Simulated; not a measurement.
# SrCuO2: parallel and opposed starts, part 2 of 2

Aim: find out whether SrCuO2 carries moments, and which collinear order costs least.

Plane-wave spin-polarised DFT; first run at PBE with U = 6 eV on Cu d; each input names its own settings.

So far, largest site moment (μB): step 3 (order 2, typed as antiferro q=(0,0,1/2) +−+−) 0.501; step 4 (run 3 (antiferro q=(0,1/2,0) +−+−)) 0.417.

In doubt: couplings from runs with rigid moments are approximate, which bears on exchange couplings and what follows from them.

## (5) Run 4 (antiferro +−)

Level of this step: PBE with U = 6 eV on Cu d; plane-wave spin-polarised DFT, collinear, default PAW files, self-consistent single point.

A self-consistent run from these starting moments shows which magnetic state they lead to.

To compare like with like, the orbital state of the lowest run so far is carried over.

The input, input.yaml:

```yaml
crystal:
  lattice:
    - [1.7825, -8.162995, 0.0]
    - [1.7825, 8.162995, 0.0]
    - [0.0, 0.0, 3.921]
  atoms:
    - { symbol: Sr, position: [0.6686, 0.3314, 0.25] }
    - { symbol: Sr, position: [0.3314, 0.6686, 0.75] }
    - { symbol: Cu, position: [0.939, 0.061, 0.25], spin: 1.0 }
    - { symbol: Cu, position: [0.061, 0.939, 0.75], spin: -1.0 }
    - { symbol: O, position: [0.055, 0.945, 0.25] }
    - { symbol: O, position: [0.945, 0.055, 0.75] }
    - { symbol: O, position: [0.822, 0.178, 0.25] }
    - { symbol: O, position: [0.178, 0.822, 0.75] }
magnetization:
  spin_polarized: true
kpoints:
  mp_grid: { grid: [8, 8, 6] }
hamiltonian:
  xc: pbe
  hubbard:
    occupation_matrices:
      a2_more:
        matrix:
          - [0.9767, 0.0, 0.0001, -0.0048, 0.0]
          - [0.0, 0.998, 0.0, 0.0, 0.0]
          - [0.0001, 0.0, 0.9971, 0.0, 0.0]
          - [-0.0048, 0.0, 0.0, 0.9718, 0.0]
          - [0.0, 0.0, 0.0, 0.0, 0.9975]
      a2_less:
        matrix:
          - [0.6378, 0.0, 0.0006, -0.2087, 0.0]
          - [0.0, 0.998, 0.0, 0.0, 0.0]
          - [0.0006, 0.0, 0.9973, 0.0003, 0.0]
          - [-0.2087, 0.0, 0.0003, 0.845, 0.0]
          - [0.0, 0.0, 0.0, 0.0, 0.9975]
      a3_more:
        matrix:
          - [0.9767, 0.0, 0.0001, -0.0048, 0.0]
          - [0.0, 0.998, 0.0, 0.0, 0.0]
          - [0.0001, 0.0, 0.9971, 0.0, 0.0]
          - [-0.0048, 0.0, 0.0, 0.9718, 0.0]
          - [0.0, 0.0, 0.0, 0.0, 0.9975]
      a3_less:
        matrix:
          - [0.6378, 0.0, 0.0006, -0.2087, 0.0]
          - [0.0, 0.998, 0.0, 0.0, 0.0]
          - [0.0006, 0.0, 0.9973, 0.0003, 0.0]
          - [-0.2087, 0.0, 0.0003, 0.845, 0.0]
          - [0.0, 0.0, 0.0, 0.0, 0.9975]
    sites:
      - { site: 2, l: d, u_eff: 6.0, starting_ns: [{ spin: up, occupation_matrix: a2_more }, { spin: down, occupation_matrix: a2_less }] }
      - { site: 3, l: d, u_eff: 6.0, starting_ns: [{ spin: up, occupation_matrix: a3_less }, { spin: down, occupation_matrix: a3_more }] }
scf:
  occupations: { method: fermi_dirac, width: 0.1 }
  lower_state_search: "off"
checkpoint:
  write: ground.run
  compress: false
  write_wavefunctions: false
  write_every: 100000
```

Launch:

```console
$ dft run input.yaml --threads 4 --pin off --max-ram 8192MiB --backend cpu --events-out ev --progress --plain --runs-dir out
```

Numbers of over 12 decimals in the logs are rounded to 6 here.

The log of the run:

```text
[...]
Crystal: 8 atoms, lattice volume = 114.105 Å³
Basis set: ecut = 420 eV, 2227 PW (Γ), FFT grids on a1+a2, a2, a3
Bands: 51, of which v1, the nominal top of the filled ones, is band 41 counted from 1 (40 counted from 0)
Symmetry: 2 space group operations
k-points: 114 of 384 (time reversal used)
[...]
Starting moments: Σ|m| = 2 μB on 2 of 8 sites
[...]
Free energy (F): -22609.730038 eV
[...]
Internal energy: -22609.681717 eV  (E = F + TS)
E sigma→0 (E₀):  -22609.705877 eV
Entropy (-TS):   -0.048321 eV (-6.040 meV/atom)
Fermi energy:    9.473661 eV
[...]
--- Specified on-site occupations, and those of the state reported ---
  electrons in the specified blocks: 18.8334 specified, 18.9025 found
[...]
Occupation matrices written to <dir>
[key lines of the parts left out:]
SCF converged after 22 iterations
Magnetization: 0.0000 μB (41.0000 up, 41.0000 down)
```

It took 60 s on 4 threads of Arm Neoverse V2, shared host; peak memory 1.2 GiB.

The run ends antiferromagnetic, with moments up to 0.419 μB, 7.26 meV an atom above the first run in free energy.

## (6) Order 5, typed as antiferro q=(0,1/2,0) +−−+

The shells start from the occupation matrices of the lowest run so far, in the hope that the orders share one orbital state.

This order needs a doubled cell of 16 atoms.

The input, input.yaml:

```yaml
crystal:
  lattice:
    - [1.7825, -8.162995, 0.0]
    - [3.565, 16.32599, 0.0]
    - [0.0, 0.0, 3.921]
  atoms:
    - { symbol: Sr, position: [0.6686, 0.1657, 0.25] }
    - { symbol: Sr, position: [0.6686, 0.6657, 0.25] }
    - { symbol: Sr, position: [0.3314, 0.3343, 0.75] }
    - { symbol: Sr, position: [0.3314, 0.8343, 0.75] }
    - { symbol: Cu, position: [0.939, 0.0305, 0.25], spin: 1.0 }
    - { symbol: Cu, position: [0.939, 0.5305, 0.25], spin: -1.0 }
    - { symbol: Cu, position: [0.061, 0.4695, 0.75], spin: -1.0 }
    - { symbol: Cu, position: [0.061, 0.9695, 0.75], spin: 1.0 }
    - { symbol: O, position: [0.055, 0.4725, 0.25] }
    - { symbol: O, position: [0.055, 0.9725, 0.25] }
    - { symbol: O, position: [0.945, 0.0275, 0.75] }
    - { symbol: O, position: [0.945, 0.5275, 0.75] }
    - { symbol: O, position: [0.822, 0.089, 0.25] }
    - { symbol: O, position: [0.822, 0.589, 0.25] }
    - { symbol: O, position: [0.178, 0.411, 0.75] }
    - { symbol: O, position: [0.178, 0.911, 0.75] }
magnetization:
  spin_polarized: true
kpoints:
  mp_grid: { grid: [8, 4, 6] }
hamiltonian:
  xc: pbe
  hubbard:
    occupation_matrices:
      a2_more:
        matrix:
          - [0.9767, 0.0, 0.0001, -0.0048, 0.0]
          - [0.0, 0.998, 0.0, 0.0, 0.0]
          - [0.0001, 0.0, 0.9971, 0.0, 0.0]
          - [-0.0048, 0.0, 0.0, 0.9718, 0.0]
          - [0.0, 0.0, 0.0, 0.0, 0.9975]
      a2_less:
        matrix:
          - [0.6378, 0.0, 0.0006, -0.2087, 0.0]
          - [0.0, 0.998, 0.0, 0.0, 0.0]
          - [0.0006, 0.0, 0.9973, 0.0003, 0.0]
          - [-0.2087, 0.0, 0.0003, 0.845, 0.0]
          - [0.0, 0.0, 0.0, 0.0, 0.9975]
      a3_more:
        matrix:
          - [0.9767, 0.0, 0.0001, -0.0048, 0.0]
          - [0.0, 0.998, 0.0, 0.0, 0.0]
          - [0.0001, 0.0, 0.9971, 0.0, 0.0]
          - [-0.0048, 0.0, 0.0, 0.9718, 0.0]
          - [0.0, 0.0, 0.0, 0.0, 0.9975]
      a3_less:
        matrix:
          - [0.6378, 0.0, 0.0006, -0.2087, 0.0]
          - [0.0, 0.998, 0.0, 0.0, 0.0]
          - [0.0006, 0.0, 0.9973, 0.0003, 0.0]
          - [-0.2087, 0.0, 0.0003, 0.845, 0.0]
          - [0.0, 0.0, 0.0, 0.0, 0.9975]
    sites:
      - { site: 4, l: d, u_eff: 6.0, starting_ns: [{ spin: up, occupation_matrix: a2_more }, { spin: down, occupation_matrix: a2_less }] }
      - { site: 5, l: d, u_eff: 6.0, starting_ns: [{ spin: up, occupation_matrix: a2_less }, { spin: down, occupation_matrix: a2_more }] }
      - { site: 6, l: d, u_eff: 6.0, starting_ns: [{ spin: up, occupation_matrix: a3_less }, { spin: down, occupation_matrix: a3_more }] }
      - { site: 7, l: d, u_eff: 6.0, starting_ns: [{ spin: up, occupation_matrix: a3_more }, { spin: down, occupation_matrix: a3_less }] }
scf:
  occupations: { method: fermi_dirac, width: 0.1 }
  lower_state_search: "off"
checkpoint:
  write: ground.run
  compress: false
  write_wavefunctions: false
  write_every: 100000
```

The log of the run:

```text
[...]
Crystal: 16 atoms, lattice volume = 228.211 Å³
Basis set: ecut = 420 eV, 4455 PW (Γ), FFT grids on a1, 2a1+a2, a3
Bands: 101, of which v1, the nominal top of the filled ones, is band 82 counted from 1 (81 counted from 0)
Symmetry: 2 space group operations
k-points: 100 of 192
[...]
Starting moments: Σ|m| = 4 μB on 4 of 16 sites
[...]
Free energy (F): -45219.471171 eV
[...]
Internal energy: -45219.356577 eV  (E = F + TS)
E sigma→0 (E₀):  -45219.413874 eV
Entropy (-TS):   -0.114594 eV (-7.162 meV/atom)
Fermi energy:    9.498048 eV
[...]
--- Specified on-site occupations, and those of the state reported ---
  electrons in the specified blocks: 37.6668 specified, 37.8151 found
[...]
Occupation matrices written to <dir>
[key lines of the parts left out:]
SCF converged after 22 iterations
Magnetization: 0.0000 μB (82.0000 up, 82.0000 down)
```

It took 72 s on 4 threads; peak memory 3.2 GiB; 4.7 min of CPU time.

The run ends antiferromagnetic, with moments up to 0.412 μB, 6.56 meV an atom above the first run in free energy.

## (7) Order 6, typed as antiferro q=(0,1/2,1/2) +−+−

The shells start from the occupation matrices of the lowest run so far, in the hope that the orders share one orbital state.

The cell is doubled to 16 atoms to hold this order.

This run holds the same structure in another cell (c 3.921 → 9.230 Å, α 90.0 → 25.1°, β 90.0 → 145.4°).

The input, input.yaml:

```yaml
crystal:
  lattice:
    - [1.7825, -8.162995, 0.0]
    - [3.565, 16.32599, 0.0]
    - [1.7825, 8.162995, 3.921]
  atoms:
    - { symbol: Sr, position: [0.6686, 0.0407, 0.25] }
    - { symbol: Sr, position: [0.6686, 0.5407, 0.25] }
    - { symbol: Sr, position: [0.3314, 0.9593, 0.75] }
    - { symbol: Sr, position: [0.3314, 0.4593, 0.75] }
    - { symbol: Cu, position: [0.939, 0.9055, 0.25], spin: 1.0 }
    - { symbol: Cu, position: [0.939, 0.4055, 0.25], spin: -1.0 }
    - { symbol: Cu, position: [0.061, 0.0945, 0.75], spin: 1.0 }
    - { symbol: Cu, position: [0.061, 0.5945, 0.75], spin: -1.0 }
    - { symbol: O, position: [0.055, 0.3475, 0.25] }
    - { symbol: O, position: [0.055, 0.8475, 0.25] }
    - { symbol: O, position: [0.945, 0.6525, 0.75] }
    - { symbol: O, position: [0.945, 0.1525, 0.75] }
    - { symbol: O, position: [0.822, 0.964, 0.25] }
    - { symbol: O, position: [0.822, 0.464, 0.25] }
    - { symbol: O, position: [0.178, 0.036, 0.75] }
    - { symbol: O, position: [0.178, 0.536, 0.75] }
magnetization:
  spin_polarized: true
kpoints:
  mp_grid: { grid: [7, 5, 6] }
hamiltonian:
  xc: pbe
  hubbard:
    occupation_matrices:
      a2_more:
        matrix:
          - [0.9767, 0.0, 0.0001, -0.0048, 0.0]
          - [0.0, 0.998, 0.0, 0.0, 0.0]
          - [0.0001, 0.0, 0.9971, 0.0, 0.0]
          - [-0.0048, 0.0, 0.0, 0.9718, 0.0]
          - [0.0, 0.0, 0.0, 0.0, 0.9975]
      a2_less:
        matrix:
          - [0.6378, 0.0, 0.0006, -0.2087, 0.0]
          - [0.0, 0.998, 0.0, 0.0, 0.0]
          - [0.0006, 0.0, 0.9973, 0.0003, 0.0]
          - [-0.2087, 0.0, 0.0003, 0.845, 0.0]
          - [0.0, 0.0, 0.0, 0.0, 0.9975]
      a3_more:
        matrix:
          - [0.9767, 0.0, 0.0001, -0.0048, 0.0]
          - [0.0, 0.998, 0.0, 0.0, 0.0]
          - [0.0001, 0.0, 0.9971, 0.0, 0.0]
          - [-0.0048, 0.0, 0.0, 0.9718, 0.0]
          - [0.0, 0.0, 0.0, 0.0, 0.9975]
      a3_less:
        matrix:
          - [0.6378, 0.0, 0.0006, -0.2087, 0.0]
          - [0.0, 0.998, 0.0, 0.0, 0.0]
          - [0.0006, 0.0, 0.9973, 0.0003, 0.0]
          - [-0.2087, 0.0, 0.0003, 0.845, 0.0]
          - [0.0, 0.0, 0.0, 0.0, 0.9975]
    sites:
      - { site: 4, l: d, u_eff: 6.0, starting_ns: [{ spin: up, occupation_matrix: a2_more }, { spin: down, occupation_matrix: a2_less }] }
      - { site: 5, l: d, u_eff: 6.0, starting_ns: [{ spin: up, occupation_matrix: a2_less }, { spin: down, occupation_matrix: a2_more }] }
      - { site: 6, l: d, u_eff: 6.0, starting_ns: [{ spin: up, occupation_matrix: a3_more }, { spin: down, occupation_matrix: a3_less }] }
      - { site: 7, l: d, u_eff: 6.0, starting_ns: [{ spin: up, occupation_matrix: a3_less }, { spin: down, occupation_matrix: a3_more }] }
scf:
  occupations: { method: fermi_dirac, width: 0.1 }
  lower_state_search: "off"
checkpoint:
  write: ground.run
  compress: false
  write_wavefunctions: false
  write_every: 100000
```

The log of the run:

```text
[...]
Crystal: 16 atoms, lattice volume = 228.211 Å³
Basis set: ecut = 420 eV, 4447 PW (Γ), FFT grids on a1+a2−a3, −a1−a3, −a1
Bands: 101, of which v1, the nominal top of the filled ones, is band 82 counted from 1 (81 counted from 0)
Symmetry: 2 space group operations
[...]
k-points: 106 of 210
[...]
Starting moments: Σ|m| = 4 μB on 4 of 16 sites
[...]
Free energy (F): -45220.107050 eV
[...]
Internal energy: -45220.106265 eV  (E = F + TS)
E sigma→0 (E₀):  -45220.106657 eV
Entropy (-TS):   -0.000785 eV (-0.049 meV/atom)
Fermi energy:    9.632759 eV
[...]
--- Specified on-site occupations, and those of the state reported ---
  electrons in the specified blocks: 37.6668 specified, 37.6661 found
[...]
Occupation matrices written to <dir>
[key lines of the parts left out:]
SCF converged after 23 iterations
Magnetization: 0.0000 μB (82.0000 up, 82.0000 down)
```

It took 79 s on 4 threads; peak memory 3.4 GiB; 5.3 min of CPU time.

The run ends antiferromagnetic, with moments up to 0.503 μB, 33.2 meV an atom below the first run in free energy.

## (8) Run 7 (ferro ++)

An open shell under U can end in several orbital states, so this order is run again from the occupation matrices of the lowest run so far.

The input, input.yaml:

```yaml
crystal:
  lattice:
    - [1.7825, -8.162995, 0.0]
    - [1.7825, 8.162995, 0.0]
    - [0.0, 0.0, 3.921]
  atoms:
    - { symbol: Sr, position: [0.6686, 0.3314, 0.25] }
    - { symbol: Sr, position: [0.3314, 0.6686, 0.75] }
    - { symbol: Cu, position: [0.939, 0.061, 0.25], spin: 1.0 }
    - { symbol: Cu, position: [0.061, 0.939, 0.75], spin: 1.0 }
    - { symbol: O, position: [0.055, 0.945, 0.25] }
    - { symbol: O, position: [0.945, 0.055, 0.75] }
    - { symbol: O, position: [0.822, 0.178, 0.25] }
    - { symbol: O, position: [0.178, 0.822, 0.75] }
magnetization:
  spin_polarized: true
kpoints:
  mp_grid: { grid: [8, 8, 6] }
hamiltonian:
  xc: pbe
  hubbard:
    occupation_matrices:
      a2_more:
        matrix:
          - [0.9767, 0.0, 0.0001, -0.0048, 0.0]
          - [0.0, 0.998, 0.0, 0.0, 0.0]
          - [0.0001, 0.0, 0.9971, 0.0, 0.0]
          - [-0.0048, 0.0, 0.0, 0.9718, 0.0]
          - [0.0, 0.0, 0.0, 0.0, 0.9975]
      a2_less:
        matrix:
          - [0.6378, 0.0, 0.0006, -0.2087, 0.0]
          - [0.0, 0.998, 0.0, 0.0, 0.0]
          - [0.0006, 0.0, 0.9973, 0.0003, 0.0]
          - [-0.2087, 0.0, 0.0003, 0.845, 0.0]
          - [0.0, 0.0, 0.0, 0.0, 0.9975]
      a3_more:
        matrix:
          - [0.9767, 0.0, 0.0001, -0.0048, 0.0]
          - [0.0, 0.998, 0.0, 0.0, 0.0]
          - [0.0001, 0.0, 0.9971, 0.0, 0.0]
          - [-0.0048, 0.0, 0.0, 0.9718, 0.0]
          - [0.0, 0.0, 0.0, 0.0, 0.9975]
      a3_less:
        matrix:
          - [0.6378, 0.0, 0.0006, -0.2087, 0.0]
          - [0.0, 0.998, 0.0, 0.0, 0.0]
          - [0.0006, 0.0, 0.9973, 0.0003, 0.0]
          - [-0.2087, 0.0, 0.0003, 0.845, 0.0]
          - [0.0, 0.0, 0.0, 0.0, 0.9975]
    sites:
      - { site: 2, l: d, u_eff: 6.0, starting_ns: [{ spin: up, occupation_matrix: a2_more }, { spin: down, occupation_matrix: a2_less }] }
      - { site: 3, l: d, u_eff: 6.0, starting_ns: [{ spin: up, occupation_matrix: a3_more }, { spin: down, occupation_matrix: a3_less }] }
scf:
  occupations: { method: fermi_dirac, width: 0.1 }
  lower_state_search: "off"
checkpoint:
  write: ground.run
  compress: false
  write_wavefunctions: false
  write_every: 100000
```

The log of the run:

```text
[...]
Crystal: 8 atoms, lattice volume = 114.105 Å³
Basis set: ecut = 420 eV, 2227 PW (Γ), FFT grids on a1+a2, a2, a3
Bands: 51, of which v1, the nominal top of the filled ones, is band 41 counted from 1 (40 counted from 0)
Symmetry: 4 space group operations
k-points: 114 of 384
[...]
Starting moments: Σ|m| = 2 μB on 2 of 8 sites
[...]
Free energy (F): -22609.734803 eV
[...]
Internal energy: -22609.676683 eV  (E = F + TS)
E sigma→0 (E₀):  -22609.705743 eV
Entropy (-TS):   -0.058120 eV (-7.265 meV/atom)
Fermi energy:    9.498360 eV
[...]
--- Specified on-site occupations, and those of the state reported ---
  electrons in the specified blocks: 18.8334 specified, 18.9045 found
[...]
Occupation matrices written to <dir>
[key lines of the parts left out:]
SCF converged after 24 iterations
Magnetization: 1.2920 μB (41.6460 up, 40.3540 down)
```

Elapsed: 40 s, on 4 threads; peak memory 1.2 GiB; 2.6 min of CPU time.

The run ends ferromagnetic, with moments up to 0.415 μB, 6.66 meV an atom above the first run in free energy.

It lies 6.66 meV an atom above the earlier run of this order.

## (9) The states side by side

Lowest of the starts tried; no proof of the ground state; «order kept» is no where a typed moment turned over or fell under 0.15 μB. Ranking, by row:

```tsv
typed order	final state	order kept	energy over the lowest (meV an atom)	energy (meV a magnetic atom)	largest moment (μB)	net moment (μB a cell)	atoms
antiferro q=(0,0,1/2) +-+-	antiferromagnetic	yes	0	0	0.501	0	16
antiferro q=(0,1/2,1/2) +-+-	antiferromagnetic	yes	0.044	0.177	0.503	0	16
ferro ++	non-magnetic	no	33.22	132.9	0	0	8
antiferro q=(0,1/2,0) +--+	antiferromagnetic	yes	39.79	159.1	0.412	0	16
antiferro +-	antiferromagnetic	yes	40.48	161.9	0.419	0	8
antiferro q=(0,1/2,0) +-+-	antiferromagnetic	yes	40.51	162	0.417	0	16
```

## (10) Do the couplings give these energies?

Couplings from a run on the lowest state (rigid moments), the nearest shells, then any above a tenth of the largest J:

```tsv
pair	distance (Å)	mean J (meV)	range within the shell (meV)
Cu–Cu	2.79	-0.523	0.082
Cu–Cu	3.56	0.00836	0
Cu–Cu	3.92	-23.5	0
Cu–Cu	4.53	-0.0160	0
Cu–Cu	5.30	0.00904	0
Cu–Cu	6.21	-0.381	0.24
Cu–Cu	6.72	-0.00688	0
Cu–Cu	7.13	2.0e-5	0
Cu–Cu	7.84	3.26	0
```

With E = −Σ J e·e over ordered pairs, summed pair by pair out to 10.70 Å, the orders cost (meV a magnetic atom):

```tsv
typed order	self-consistent	from the couplings
antiferro q=(0,0,1/2) +-+-	0.0	0.0
antiferro q=(0,1/2,1/2) +-+-	0.2	0.1
antiferro q=(0,1/2,0) +--+	159.1	95.9
antiferro +-	161.9	92.0
antiferro q=(0,1/2,0) +-+-	162.0	92.3
```

## (11) Results

```json
{
  "lowest state found": "antiferromagnetic (typed antiferro q=(0,0,1/2) +−+−)",
  "largest site moment in that state": "0.501 μB",
  "net moment a cell in that state": "0 μB",
  "next state": "antiferromagnetic, 0.177 meV a magnetic atom higher"
}
```

Of the runs that finished, the antiferromagnetic state from the start «antiferro q=(0,0,1/2) +−+−» lies lowest, with moments up to 0.501 μB, 0.18 meV a magnetic atom below the next, another antiferromagnetic state. The two lowest states lie so close that the mesh, the functional or spin–orbit coupling could swap them. 1 of 6 starts lost or turned typed moments, so their energies belong to the state reached, not the one typed. A coupling run on the lowest state with moments reads a negative rotation (-0.18 meV a cell at q = (-0.50, -0.50, 0.00) of its cell, a point of a coarse mesh), so another order, collinear or not, may lie lower; for orders in the ranking the self-consistent energies outweigh this reading. The couplings rank the orders otherwise than the self-consistent runs; why was not tested.

What this leaves open: The k meshes of the cells are not all equivalent, which blurs small differences. Only free energies at a smearing of 0.1 eV are compared; with states at the Fermi level the differences shift at zero width. Only 6 distinct collinear end states were compared; further patterns, canted and longer-period orders are not in the ranking. The cell is a database entry; whether it is the phase that this substance takes at low temperature was not checked, so the results belong to this structure alone.

[Logs and program files are shortened in this print: banners, set-up blocks, solver, clock and traceback lines can be left out without a mark of their own.]

[Logs are printed without paths, hosts, clocks, repeated set-up lines and the standing remarks that a program may print on its own settings, such as how far it seeks lower states.]

[Hosts, paths, dates, database ids (printed as entryN), source tags and the programs' standing remarks are cut or masked in the printed files.]

[Where a cell is said to come from a database of computed structures, the database is the Materials Project.]
